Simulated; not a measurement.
## CuCl (F-43m): heat capacity C_V against temperature, fitted and tested on a withheld row

System: CuCl (F-43m), 1 Cu and 1 Cl in the cell. Cell as run: a = 3.682, b = 3.682, c = 3.682 Å, angles 60.0, 60.0, 60.0°, 2 atoms. From the study “CuCl (F-43m): phonons and vibrational spectra”.

Method: DFT LDA, scalar-relativistic, plane waves, PAW; PAW set soft_1. Settings shared by all rows: cutoff 420 eV, 9×9×9 k-mesh, 3×3×3 q-mesh, fixed occupations, PAW set soft 1. The program's warnings: image ties in doubt and phonon interpolation lacks quadrupole term. Without the field, the optical modes at Γ span 190 to 190 cm⁻¹. With the macroscopic field of the longitudinal modes the top of the zone-centre spectrum lies at 217 cm⁻¹, against 190 cm⁻¹ without it. The tensors are the static, non-resonant ones, while 532 nm light (2.33 eV) lies above the computed gap. These are harmonic frequencies at zero temperature: anharmonic shifts, linewidths and thermal expansion are left out.

Harmonic thermodynamic functions per atom, from the density of states. Interpolated from a 3×3×3 q mesh.

The table, with one value held back:

| temperature (K) | heat capacity C_V (J/mol-atom/K) |
| --- | --- |
| 0 | 0.00 |
| 50 | 9.48 |
| 100 | 16.06 |
| 200 | 21.77 |
| 300 | 23.42 |
| 400 | 24.06 |
| 500 | 24.37 |
| 600 | 24.54 |
| 700 | 24.65 |
| 800 | 24.72 |
| 900 | 24.76 |
| 1000 | ? |

**Question.** What heat capacity C_V should the row at temperature = 1000 K hold? Fit a suitable law to the other rows.

**Law.** At high temperature the harmonic heat capacity approaches 3R as C_V = 3R (1 − Θ²/20T² + b/T⁴), a parabola in 1/T², with Θ the second-moment Debye temperature. Only rows above 0.85 × 3R are used. In symbols, C_V = c0 + c1 w + c2 w², w = 10⁴/T², with heat capacity C_V in J/mol-atom/K.

**Fit.** Least squares on 8 rows gives c0 = 24.9407, c1 = -14.5226 and c2 = 7.3632.

| temperature (K) | w | computed | fit | computed − fit |
| --- | --- | --- | --- | --- |
| 200 | 0.25 | 21.77 | 21.770 | 0.000 |
| 300 | 0.11111 | 23.42 | 23.418 | 0.002 |
| 400 | 0.0625 | 24.06 | 24.062 | -0.002 |
| 500 | 0.04 | 24.37 | 24.372 | -0.002 |
| 600 | 0.027778 | 24.54 | 24.543 | -0.003 |
| 700 | 0.020408 | 24.65 | 24.647 | 0.003 |
| 800 | 0.015625 | 24.72 | 24.716 | 0.004 |
| 900 | 0.012346 | 24.76 | 24.763 | -0.003 |

The intercept, 24.94, stands against 3R = 24.94 J/(mol K). From the linear term, Θ = √(−20 × 10⁴ c1 / c0) = 341 K.

**Prediction.** At temperature = 1000 K, w = 0.01, so the law predicts 24.796 J/mol-atom/K. The computed value is 24.80 J/mol-atom/K, within one unit of its last digit of the prediction. The row lies beyond the fitted rows, so this is an extrapolation. The miss is of the size of the rounding of the printed values.

Measured cost: 98 s on 4 threads of Intel Xeon 6975P-C (Granite Rapids), shared host (DFPT phonons, LDA, CuCl, 2 atoms, k-mesh 9×9×9, cutoff 420 eV, q-mesh 3×3×3).

[Hosts, paths, dates, database ids (printed as entryN), source tags and the programs' standing remarks are cut or masked in the printed files.]
